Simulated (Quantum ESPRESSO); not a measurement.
# BaO (Fm-3m): phonons by level of theory, part 5 of 6

How much do the vibrations of BaO (Fm-3m) move from one level of theory to another?

Quantum ESPRESSO 7.5; DFT LDA, scalar-relativistic, plane waves, PseudoDojo norm-conserving pseudopotentials.

So far, mean static dielectric tensor (ions relaxed, fixed cell): step 6 (zone-centre analysis) 73.6; step 11 (PBE PseudoDojo norm-conserving, cell volume +7.8 %) 91.2; step 17 (PBE D3(BJ) GBRV ultrasoft, cell volume +5.4 %, cutoff 45 Ry) 63.2.

The database entry behind the starting cell differs from later determinations by our own check (about 0.7 % short), so it need not match the best structure at ambient conditions.

## 21. Zone-centre response, Wu-Cohen GGA, GBRV ultrasoft

Level of this step: DFT Wu-Cohen GGA, scalar-relativistic, plane waves, GBRV ultrasoft pseudopotentials (Quantum ESPRESSO).

It starts from a fresh copy of the ground state of step 20.

ph.in

```
phonons
&inputph
   prefix = 'x'
   outdir = './tmp'
   fildyn = 'g.dyn'
   tr2_ph = 1.0d-18
   epsil = .true.
/
0.000000000000 0.000000000000 0.000000000000
```

Run with:

```console
> OMP_NUM_THREADS=1 mpirun -n 4 ph.x -nk 4 -in ph.in > ph.out
```

The log of the run:

```text
[banners, grids, parts of the stress and lines that vanish by symmetry left out]
[banner, memory and clock lines left out]
Program PHONON v.7.5

[...]
Exchange-correlation= WC
                           (   1   4  11   4   0   0   0)
[...]
kinetic-energy cut-off    =      45.0000  Ry
     charge density cut-off    =     270.0000  Ry
     convergence threshold     =      1.0E-18
[...]
Exchange-correlation= WC
                           (   1   4  11   4   0   0   0)
[...]
q = (   0.0000000   0.0000000   0.0000000 )
     49 Sym.Ops. (with q -> -q+G )
     G cutoff =  742.6071  (  21187 G-vectors)     FFT grid: ( 40, 40, 40)
     G cutoff =  495.0714  (  11575 G-vectors)  smooth grid: ( 32, 32, 32)
     number of k points=    72
[...]
Mode symmetry, O_h (m-3m)  point group:
[...]
Dielectric constant
[...]
End of electric fields calculation
          Dielectric constant in cartesian axis
[...]
Ey  (        0.00000        2.77865       -0.00000 )
      Ez  (        0.00000       -0.00000        2.77865 )
           atom    2  O     Mean Z*:       -2.78026
      Ex  (       -2.78026       -0.00000        0.00000 )
      Ey  (       -0.00000       -2.78026        0.00000 )
      Ez  (        0.00000        0.00000       -2.78026 )
          Effective charges Sum: Mean:       -0.00160
[...]
Effective charges (d Force / dE) in cartesian axis with asr applied:
           atom    1  Ba    Mean Z*:        2.77946
[...]
atom    2  O     Mean Z*:       -2.77946
[...]
q = (    0.000000000   0.000000000   0.000000000 )
[...]
freq (    1) =       0.009536 [THz] =       0.318071 [cm-1]
     freq (    2) =       0.009536 [THz] =       0.318071 [cm-1]
     freq (    3) =       0.009536 [THz] =       0.318071 [cm-1]
     freq (    4) =       2.956996 [THz] =      98.634780 [cm-1]
     freq (    5) =       2.956996 [THz] =      98.634780 [cm-1]
     freq (    6) =       2.956996 [THz] =      98.634780 [cm-1]
[...]
Mode symmetry, O_h (m-3m)  point group:
     freq (   1-   3) =          0.3  [cm-1]   --> T_1u G_15  G_4- I
     freq (   4-   6) =         98.6  [cm-1]   --> T_1u G_15  G_4- I
```

It took 1.7 min on 4 MPI ranks of Arm Neoverse V1, shared host.

This step gave:

```
miss of the charge sum rule                                       : 0.001610 e
largest acoustic frequency at the zone centre before the sum rule : 0.32 cm⁻¹
highest optical zone-centre mode (no LO-TO term)                  : 98.63 cm⁻¹
lowest optical zone-centre mode                                   : 98.63 cm⁻¹
mean high-frequency dielectric constant                           : 4.311
largest Born charge in size (third of the trace)                  : 2.780 e
```

Born charge (rows field, columns displacement), before the sum rule (e), principal values of the symmetric part by kind of site:

| atom | atoms with these values | low | middle | high | mean |
| --- | --- | --- | --- | --- | --- |
| Ba1 | 1 | 2.78 | 2.78 | 2.78 | 2.78 |
| O2 | 1 | -2.78 | -2.78 | -2.78 | -2.78 |

In full for O2:

```
-2.78  0.00  0.00
 0.00 -2.78  0.00
 0.00  0.00 -2.78
```

The acoustic modes at Γ come out as far as 0.3 cm⁻¹ from zero, where they should vanish, a small numerical error; the Born charges miss their sum rule by 0.0016 e, which is good.

## 22. Modes with the sum rule, Wu-Cohen GGA, GBRV ultrasoft

dynmat.in

```
&input
   fildyn = 'g.dyn'
   asr = 'simple'
   fileig = 'dynmat.eig'
   lperm = .true.
/
```

Run with:

```console
> dynmat.x -in dynmat.in > dynmat.out
```

The log of the run:

```text
[banners, grids, parts of the stress and lines that vanish by symmetry left out]
[banner, memory and clock lines left out]
Program DYNMAT v.7.5

     Reading Dynamical Matrix from file g.dyn
     ...Force constants read
     ...epsilon and Z* read
     A direction for q was not specified:TO-LO splitting will be absent

     Polarizability (A^3 units)
     multiply by 0.475364 for Clausius-Mossotti correction
        11.043797   -0.000000   -0.000000
        -0.000000   11.043797    0.000000
[...]
IR activities are in (D/A)^2/amu units

# mode   [cm-1]    [THz]      IR
    1     -0.00   -0.0000    0.0000
    2      0.00    0.0000    0.0000
    3      0.00    0.0000    0.0000
    4     98.61    2.9563   12.4381
    5     98.61    2.9563   12.4381
    6     98.61    2.9563   12.4381

Electronic dielectric permittivity tensor (relative, adimensional)
[...]
... with zone-center polar mode contributions
[...]
0.000000   69.396776   -0.000000
         0.000000   -0.000000   69.396776
```

Run time: 0.46 s. Hardware: 1 thread.

Read from the output:

```yaml
highest_optical_zone_centre_mode_no_lo_to_term: 98.61 cm⁻¹
lowest_optical_zone_centre_mode: 98.61 cm⁻¹
mean_static_dielectric_constant: 69.40
```

Unit eigenvectors of the mass-weighted matrix after the sum rule; no LO-TO term. Modes at Γ, with each element's share of the kinetic energy:

```csv
mode,frequency (cm⁻¹),symmetry,Ba %,O %
1,0.0,acoustic,90,10
2,0.0,acoustic,90,10
3,0.0,acoustic,90,10
4,98.6,T1u,10,90
5,98.6,T1u,10,90
6,98.6,T1u,10,90
```

With Wu-Cohen GGA and GBRV ultrasoft the highest optical mode lies at 99 cm⁻¹, +0.8 % from the first level, in a cell 3.5 % larger.

## 23. A frozen mode, Wu-Cohen GGA, GBRV ultrasoft

The atoms are moved along one mode, by 0.015 Å at most in any Cartesian component, and the restoring forces give its frequency without the response code: a check of the response kernel of this functional.

frozen.in

```
&control
   calculation = 'scf'
   prefix = 'x'
   outdir = './tmp'
   pseudo_dir = './pseudo'
   tprnfor = .true.
/
&system
   ibrav = 2
   celldm(1) = 10.42023536
   nat = 2
   ntyp = 2
   ecutwfc = 45.0
   ecutrho = 270.0
   input_dft = 'wc'
   occupations = 'fixed'
   nbnd = 10
/
&electrons
   conv_thr = 1.0d-11
   mixing_beta = 0.7
   electron_maxstep = 100
/
ATOMIC_SPECIES
 Ba    137.3270  Ba.upf
 O      15.9990  O.upf
ATOMIC_POSITIONS crystal
 Ba     0.000316890  -0.000316890   0.000316890
 O      0.497279726   0.502720274   0.497279726
K_POINTS automatic
 12 12 12 0 0 0
```

Run with:

```console
> OMP_NUM_THREADS=1 mpirun -n 4 pw.x -nk 4 -in frozen.in > frozen.out
```

The log of the run:

```text
[banners, grids, parts of the stress and lines that vanish by symmetry left out]
[banner, memory and clock lines left out]
Program PWSCF v.7.5

[...]
Exchange-correlation= WC
                           (   1   4  11   4   0   0   0)
[...]
kinetic-energy cutoff     =      45.0000  Ry
     charge density cutoff     =     270.0000  Ry
     scf convergence threshold =      1.0E-11
[...]
Exchange-correlation= WC
                           (   1   4  11   4   0   0   0)
[...]
8 Sym. Ops. (no inversion) found
[...]
number of k points=   163
[...]
End of self-consistent calculation
[...]
highest occupied, lowest unoccupied level (ev):     8.6966   10.5645
!    total energy              =    -102.64766205 Ry
[...]
convergence has been achieved in  13 iterations
[...]
atom    1 type  1   force =     0.00033683   -0.00000000    0.00000000
     atom    2 type  2   force =    -0.00033683    0.00000000   -0.00000000
     Total force =     0.000476     Total SCF correction =     0.000000

     XML data file, charge density, pseudopotentials, collected wavefunctions
```

The job ended after 12 s (4 MPI ranks; 48 s of CPU time).

Numbers from this step:

* frequency from the forces: 99.1 cm⁻¹
* frequency from linear response: 98.6 cm⁻¹

The forces give 99.1 cm⁻¹ against 98.6 cm⁻¹ from linear response after the sum rule.

## 24. Relaxing the cell and atoms, vdW-DF-cx, GBRV ultrasoft

The potential files stay those of the level before; they were made for another functional, which input_dft overrides.

This step: DFT vdW-DF-cx, scalar-relativistic, plane waves, GBRV ultrasoft pseudopotentials (Quantum ESPRESSO 7.5).

relax.in

```
&control
   calculation = 'vc-relax'
   prefix = 'x'
   outdir = './tmp'
   pseudo_dir = './pseudo'
   tprnfor = .true.
   tstress = .true.
   forc_conv_thr = 2.0d-05
   etot_conv_thr = 1.0d-07
   nstep = 40
/
&system
   ibrav = 2
   celldm(1) = 10.30297571
   nat = 2
   ntyp = 2
   ecutwfc = 54
   ecutrho = 324.0
   input_dft = 'vdw-df-cx'
   occupations = 'fixed'
   nbnd = 10
/
&electrons
   conv_thr = 1.0d-11
   mixing_beta = 0.7
   electron_maxstep = 100
/
&ions
/
&cell
   press_conv_thr = 0.2
/
ATOMIC_SPECIES
 Ba    137.3270  Ba.upf
 O      15.9990  O.upf
ATOMIC_POSITIONS crystal
 Ba     0.000000000   0.000000000   0.000000000
 O      0.500000000   0.500000000   0.500000000
K_POINTS automatic
 10 10 10 0 0 0
```

Run with:

```console
> OMP_NUM_THREADS=1 mpirun -n 4 pw.x -nk 4 -in relax.in > relax.out
```

The log of the run:

```text
[banners, grids, parts of the stress and lines that vanish by symmetry left out]
[banner, memory and clock lines left out]
Program PWSCF v.7.5

[...]
Exchange-correlation= VDW-DF-CX
                           (   1   4  27   0   1   0   0)
[...]
kinetic-energy cutoff     =      54.0000  Ry
     charge density cutoff     =     324.0000  Ry
     scf convergence threshold =      1.0E-11
[...]
energy convergence thresh.=      1.0E-07
     force convergence thresh. =      2.0E-05
     press convergence thresh. =      2.0E-01
     Exchange-correlation= VDW-DF-CX
                           (   1   4  27   0   1   0   0)
[...]
48 Sym. Ops., with inversion, found
[...]
number of k points=    47
[...]
End of self-consistent calculation
[...]
highest occupied, lowest unoccupied level (ev):     9.2449   11.0633
[...]
charge density cutoff     =     324.0000  Ry
     scf convergence threshold =      1.0E-13
[...]
press convergence thresh. =      2.0E-01
     Exchange-correlation= VDW-DF-CX
                           (   1   4  27   0   1   0   0)
[...]
48 Sym. Ops., with inversion, found
[...]
number of k points=    47
[...]
c_bands:  1 eigenvalues not converged
[...]
End of self-consistent calculation
[...]
highest occupied, lowest unoccupied level (ev):     8.6915   10.6562
!    total energy              =    -102.73067374 Ry
[...]
convergence has been achieved in  18 iterations
[...]
atom    1 type  1   force =    -0.00000000   -0.00000000    0.00000000
     atom    2 type  2   force =    -0.00000000    0.00000000   -0.00000000
     Total force =     0.000000     Total SCF correction =     0.000000
[...]
total   stress  (Ry/bohr**3)                   (kbar)     P=        0.06
[...]
XML data file, charge density, pseudopotentials, collected wavefunctions
```

The job ended after 75 s (4 MPI ranks).

Step by step:

```
step  energy less that of the first step (eV)  largest force (eV/Å)  pressure (GPa)  volume (Å³)
   1                                   0.0000                0.0000            3.27        40.52
   2                                  -0.0107                0.0000            1.79        41.20
   3                                  -0.0155                0.0000            0.29        41.95
   4                                  -0.0156                0.0000            0.01        42.10
   5                                  -0.0156                0.0000            0.00        42.11
   6                                  -0.0166                0.0000            0.01        42.11
```

```
conventional cell, symmetrised  before  after  change
                         a (Å)   5.452  5.523  +1.3 %
                         b (Å)   5.452  5.523  +1.3 %
                         c (Å)   5.452  5.523  +1.3 %
              volume (Å³/atom)   20.26  21.05  +3.9 %
```

Final coordinates:

```xyz
2
Lattice="-2.7613 0.0000 2.7613 0.0000 2.7613 2.7613 -2.7613 2.7613 0.0000" Properties=species:S:1:pos:R:3 pbc="T T T"
Ba    0.0000    0.0000    0.0000
O    -2.7613    2.7613    2.7613
```

Numbers from this step:

- volume per atom: 21.05 Å³
- pressure: 0.006000 GPa
- gap on the k-mesh: 1.965 eV

The volume changes by +3.9 % from the cell with which this run began.

## 25. Self-consistent run for the response, vdW-DF-cx, GBRV ultrasoft

scf.in

```
&control
   calculation = 'scf'
   prefix = 'x'
   outdir = './tmp'
   pseudo_dir = './pseudo'
   tprnfor = .true.
   tstress = .true.
/
&system
   ibrav = 2
   celldm(1) = 10.43606936
   nat = 2
   ntyp = 2
   ecutwfc = 45.0
   ecutrho = 270.0
   input_dft = 'vdw-df-cx'
   occupations = 'fixed'
   nbnd = 10
/
&electrons
   conv_thr = 1.0d-12
   mixing_beta = 0.7
   electron_maxstep = 100
/
ATOMIC_SPECIES
 Ba    137.3270  Ba.upf
 O      15.9990  O.upf
ATOMIC_POSITIONS crystal
 Ba     0.000000000   0.000000000   0.000000000
 O      0.500000000   0.500000000   0.500000000
K_POINTS automatic
 12 12 12 0 0 0
```

Run with:

```console
> OMP_NUM_THREADS=1 mpirun -n 4 pw.x -nk 4 -in scf.in > scf.out
```

The log of the run:

```text
[banners, grids, parts of the stress and lines that vanish by symmetry left out]
[banner, memory and clock lines left out]
Program PWSCF v.7.5

[...]
Exchange-correlation= VDW-DF-CX
                           (   1   4  27   0   1   0   0)
[...]
kinetic-energy cutoff     =      45.0000  Ry
     charge density cutoff     =     270.0000  Ry
     scf convergence threshold =      1.0E-12
[...]
Exchange-correlation= VDW-DF-CX
                           (   1   4  27   0   1   0   0)
[...]
48 Sym. Ops., with inversion, found
[...]
number of k points=    72
[...]
End of self-consistent calculation
[...]
highest occupied, lowest unoccupied level (ev):     8.6916   10.6565
!    total energy              =    -102.73020458 Ry
[...]
convergence has been achieved in  20 iterations
[...]
atom    1 type  1   force =    -0.00000000   -0.00000000   -0.00000000
     atom    2 type  2   force =     0.00000000    0.00000000    0.00000000
     Total force =     0.000000     Total SCF correction =     0.000000
[...]
total   stress  (Ry/bohr**3)                   (kbar)     P=        0.49
[...]
XML data file, charge density, pseudopotentials, collected wavefunctions
```

Run time: 26 s. Hardware: 4 MPI ranks; 1.8 min of CPU time.

This step gave:

```yaml
pressure: 0.04900 GPa
```

## 26. Zone-centre response, vdW-DF-cx, GBRV ultrasoft

It starts from a fresh copy of the ground state of step 25.

ph.in is that of step 21.

Run with:

```console
> OMP_NUM_THREADS=1 mpirun -n 4 ph.x -nk 4 -in ph.in > ph.out
```

The log of the run:

```text
[banners, grids, parts of the stress and lines that vanish by symmetry left out]
[banner, memory and clock lines left out]
Program PHONON v.7.5

[...]
Exchange-correlation= VDW-DF-CX
                           (   1   4  27   0   1   0   0)
[...]
kinetic-energy cut-off    =      45.0000  Ry
     charge density cut-off    =     270.0000  Ry
     convergence threshold     =      1.0E-18
[...]
Exchange-correlation= VDW-DF-CX
                           (   1   4  27   0   1   0   0)
[...]
q = (   0.0000000   0.0000000   0.0000000 )
     49 Sym.Ops. (with q -> -q+G )
     G cutoff =  744.8656  (  21331 G-vectors)     FFT grid: ( 40, 40, 40)
     G cutoff =  496.5771  (  11575 G-vectors)  smooth grid: ( 32, 32, 32)
     number of k points=    72
[...]
Mode symmetry, O_h (m-3m)  point group:
[...]
Dielectric constant
[...]
End of electric fields calculation
          Dielectric constant in cartesian axis
[...]
Ey  (        0.00000        2.77099       -0.00000 )
      Ez  (        0.00000        0.00000        2.77099 )
           atom    2  O     Mean Z*:       -2.77266
      Ex  (       -2.77266       -0.00000       -0.00000 )
      Ey  (       -0.00000       -2.77266        0.00000 )
      Ez  (       -0.00000        0.00000       -2.77266 )
          Effective charges Sum: Mean:       -0.00167
[...]
Effective charges (d Force / dE) in cartesian axis with asr applied:
           atom    1  Ba    Mean Z*:        2.77183
[...]
atom    2  O     Mean Z*:       -2.77183
[...]
q = (    0.000000000   0.000000000   0.000000000 )
[...]
freq (    1) =       0.270226 [THz] =       9.013784 [cm-1]
     freq (    2) =       0.270226 [THz] =       9.013784 [cm-1]
     freq (    3) =       0.270226 [THz] =       9.013784 [cm-1]
     freq (    4) =       3.383811 [THz] =     112.871786 [cm-1]
     freq (    5) =       3.383811 [THz] =     112.871786 [cm-1]
     freq (    6) =       3.383811 [THz] =     112.871786 [cm-1]
[...]
Mode symmetry, O_h (m-3m)  point group:
     freq (   1-   3) =          9.0  [cm-1]   --> T_1u G_15  G_4- I
     freq (   4-   6) =        112.9  [cm-1]   --> T_1u G_15  G_4- I
```

Wall time 2.4 min (4 MPI ranks); 9.6 min of CPU time.

Numbers from this step:

* miss of the charge sum rule: 0.001670 e
* largest acoustic frequency at the zone centre before the sum rule: 9.01 cm⁻¹
* highest optical zone-centre mode (no LO-TO term): 112.9 cm⁻¹
* lowest optical zone-centre mode: 112.9 cm⁻¹
* mean high-frequency dielectric constant: 4.247
* largest Born charge in size (third of the trace): 2.773 e

Born charge (rows field, columns displacement), before the sum rule (e), principal values of the symmetric part by kind of site:

```
atom  atoms with these values    low  middle   high   mean
 Ba1                        1   2.77    2.77   2.77   2.77
  O2                        1  -2.77   -2.77  -2.77  -2.77
```

In full for Ba1:

```
2.77 0.00 0.00
0.00 2.77 0.00
0.00 0.00 2.77
```

The acoustic modes at Γ come out as far as 9.0 cm⁻¹ from zero, where they should vanish, a small numerical error; the Born charges miss their sum rule by 0.0017 e, which is good.

## 27. Zone-centre analysis, vdW-DF-cx, GBRV ultrasoft

dynmat.in is that of step 22.

Run with:

```console
> dynmat.x -in dynmat.in > dynmat.out
```

The log of the run:

```text
[banners, grids, parts of the stress and lines that vanish by symmetry left out]
[banner, memory and clock lines left out]
Program DYNMAT v.7.5

     Reading Dynamical Matrix from file g.dyn
     ...Force constants read
     ...epsilon and Z* read
     A direction for q was not specified:TO-LO splitting will be absent

     Polarizability (A^3 units)
     multiply by 0.480235 for Clausius-Mossotti correction
        10.879758    0.000000    0.000000
         0.000000   10.879758   -0.000000
[...]
IR activities are in (D/A)^2/amu units

# mode   [cm-1]    [THz]      IR
    1     -0.00   -0.0000    0.0000
    2      0.00    0.0000    0.0000
    3      0.00    0.0000    0.0000
    4    111.72    3.3492   12.3700
    5    111.72    3.3492   12.3700
    6    111.72    3.3492   12.3700

Electronic dielectric permittivity tensor (relative, adimensional)
[...]
... with zone-center polar mode contributions
[...]
0.000000   54.450907   -0.000000
        -0.000000   -0.000000   54.450907
```

It took 0.46 s on 1 thread.

Numbers from this step:

| Quantity | Value |
| --- | --- |
| highest optical zone-centre mode (no LO-TO term) | 111.7 cm⁻¹ |
| lowest optical zone-centre mode | 111.7 cm⁻¹ |
| mean static dielectric constant | 54.45 |

Unit eigenvectors of the mass-weighted matrix after the sum rule; no LO-TO term. Modes at Γ, with each element's share of the kinetic energy:

| mode | frequency (cm⁻¹) | symmetry | Ba % | O % |
| --- | --- | --- | --- | --- |
| 1 | 0.0 | acoustic | 90 | 10 |
| 2 | 0.0 | acoustic | 90 | 10 |
| 3 | 0.0 | acoustic | 90 | 10 |
| 4 | 111.7 | T1u | 10 | 90 |
| 5 | 111.7 | T1u | 10 | 90 |
| 6 | 111.7 | T1u | 10 | 90 |

With vdW-DF-cx and GBRV ultrasoft the highest optical mode lies at 112 cm⁻¹, +14.2 % from the first level, in a cell 3.9 % larger.

## 28. A frozen mode, vdW-DF-cx, GBRV ultrasoft

The atoms are moved along one mode, by 0.015 Å at most in any Cartesian component, and the restoring forces give its frequency without the response code: a check of the response kernel of this functional.

Changes to frozen.in since step 23:

```diff
@@ -9,3 +9,3 @@
    ibrav = 2
-   celldm(1) = 10.42023536
+   celldm(1) = 10.43606936
    nat = 2
@@ -14,3 +14,3 @@
    ecutrho = 270.0
-   input_dft = 'wc'
+   input_dft = 'vdw-df-cx'
    occupations = 'fixed'
@@ -27,4 +27,4 @@
 ATOMIC_POSITIONS crystal
- Ba     0.000316890  -0.000316890   0.000316890
- O      0.497279726   0.502720274   0.497279726
+ Ba     0.000316409  -0.000316409   0.000316409
+ O      0.497283854   0.502716146   0.497283854
 K_POINTS automatic
```

Run with:

```console
> OMP_NUM_THREADS=1 mpirun -n 4 pw.x -nk 4 -in frozen.in > frozen.out
```

The log of the run:

```text
[banners, grids, parts of the stress and lines that vanish by symmetry left out]
[banner, memory and clock lines left out]
Program PWSCF v.7.5

[...]
Exchange-correlation= VDW-DF-CX
                           (   1   4  27   0   1   0   0)
[...]
kinetic-energy cutoff     =      45.0000  Ry
     charge density cutoff     =     270.0000  Ry
     scf convergence threshold =      1.0E-11
[...]
Exchange-correlation= VDW-DF-CX
                           (   1   4  27   0   1   0   0)
[...]
8 Sym. Ops. (no inversion) found
[...]
number of k points=   163
[...]
End of self-consistent calculation
[...]
highest occupied, lowest unoccupied level (ev):     8.6919   10.6565
!    total energy              =    -102.73019778 Ry
[...]
convergence has been achieved in  17 iterations
[...]
atom    1 type  1   force =     0.00043092    0.00000000    0.00000000
     atom    2 type  2   force =    -0.00043092    0.00000000    0.00000000
     Total force =     0.000609     Total SCF correction =     0.000000

     XML data file, charge density, pseudopotentials, collected wavefunctions
```

The job ended after 31 s (4 MPI ranks; 2.1 min of CPU time).

Numbers from this step:

```yaml
frequency_from_the_forces: 112 cm⁻¹
frequency_from_linear_response: 111.7 cm⁻¹
```

The forces give 112.0 cm⁻¹ against 111.7 cm⁻¹ from linear response after the sum rule and 112.9 cm⁻¹ before it.

[end of part 5 of 6]

[Host names and launcher messages were left out of these logs when they were recorded.]

[Logs are printed without paths, hosts, clocks, repeated set-up lines and the standing remarks that a program may print on its own settings, such as how far it seeks lower states.]

[Hosts, paths, dates, database ids (printed as entryN), source tags and the programs' standing remarks are cut or masked in the printed files.]
